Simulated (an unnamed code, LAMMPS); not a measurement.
**What do other settings change for Ca2+ BF4- in ethyl methyl carbonate and gamma-butyrolactone at 300 K (132 atoms)?**

Density of this cell: 1.38 g/cm³. The cell holds 132 atoms: 28 C, 19 O, 52 H, 6 B, 24 F and 3 Ca. Its edges and angles: a = 11.714 Å, b = 11.714 Å, c = 11.714 Å, α = 90.0°, β = 90.0°, γ = 90.0°. 5 ethyl methyl carbonate, 2 gamma-butyrolactone, 3 Ca2+, 6 BF4- placed at random, at 1.38 g/cm³; overlaps pushed apart, then 10 ps at 550 K with stiff harmonic cages for PF6 and BF4 with UFF radii; divalent ions of Li, Roberts, Chakravorty and Merz (J. Chem. Theory Comput. 9, 2733 (2013)); MMFF94 bonds, angles, torsions, charges and radii (Halgren, J. Comput. Chem. 17, 490 (1996)) in harmonic and 12-6 forms; charges of ions scaled by 0.8. Snapshot after 30 ps at 300 K and fixed volume.

Geometry: as built.

Reference run: Kohn-Sham DFT, PBE+D4, PAW (set soft_2), plane waves (unnamed code), cutoff 420 eV, Γ point, fixed occupations.

* r.m.s. force component: 1.081 eV/Å
* pressure: 1.894 GPa
* gap (highest filled to lowest empty level): 4.535 eV
* SCF cycles: 10
* time: 11 s on 8 threads of Intel Xeon at 2.80GHz (Skylake/Cascade Lake), shared host

Variants, in no order:
A. charge -1 (smearing 0.025 eV, spin polarised)
B. cutoff 500 eV
C. k-mesh 2×2×2
D. cutoff 350 eV

In doubt: warnings of the run leave room for a lower electronic state (in some of the runs), so energies may not be the lowest and differences between runs may mislead.

Q: Order the variants from the smallest to the largest r.m.s. change of the forces.

C, B, D, A.

```tsv
variant	Δ force, r.m.s. (meV/Å)	share of r.m.s. force (%)
C. k-mesh 2×2×2	0.396	0.0367
B. cutoff 500 eV	3.94	0.364
D. cutoff 350 eV	23.8	2.20
A. charge -1 (smearing 0.025 eV, spin polarised)	213	19.7
```

[Logs are printed without paths, hosts, clocks, repeated set-up lines and the standing remarks that a program may print on its own settings, such as how far it seeks lower states.]

[Hosts, paths, dates, database ids (printed as entryN), source tags and the programs' standing remarks are cut or masked in the printed files.]

[The MMFF94 radii named for the starting cell were scaled by 0.96; in molecules described by MMFF94, hydrogen bound to N, O or S took a small fixed 12-6 site in their place.]
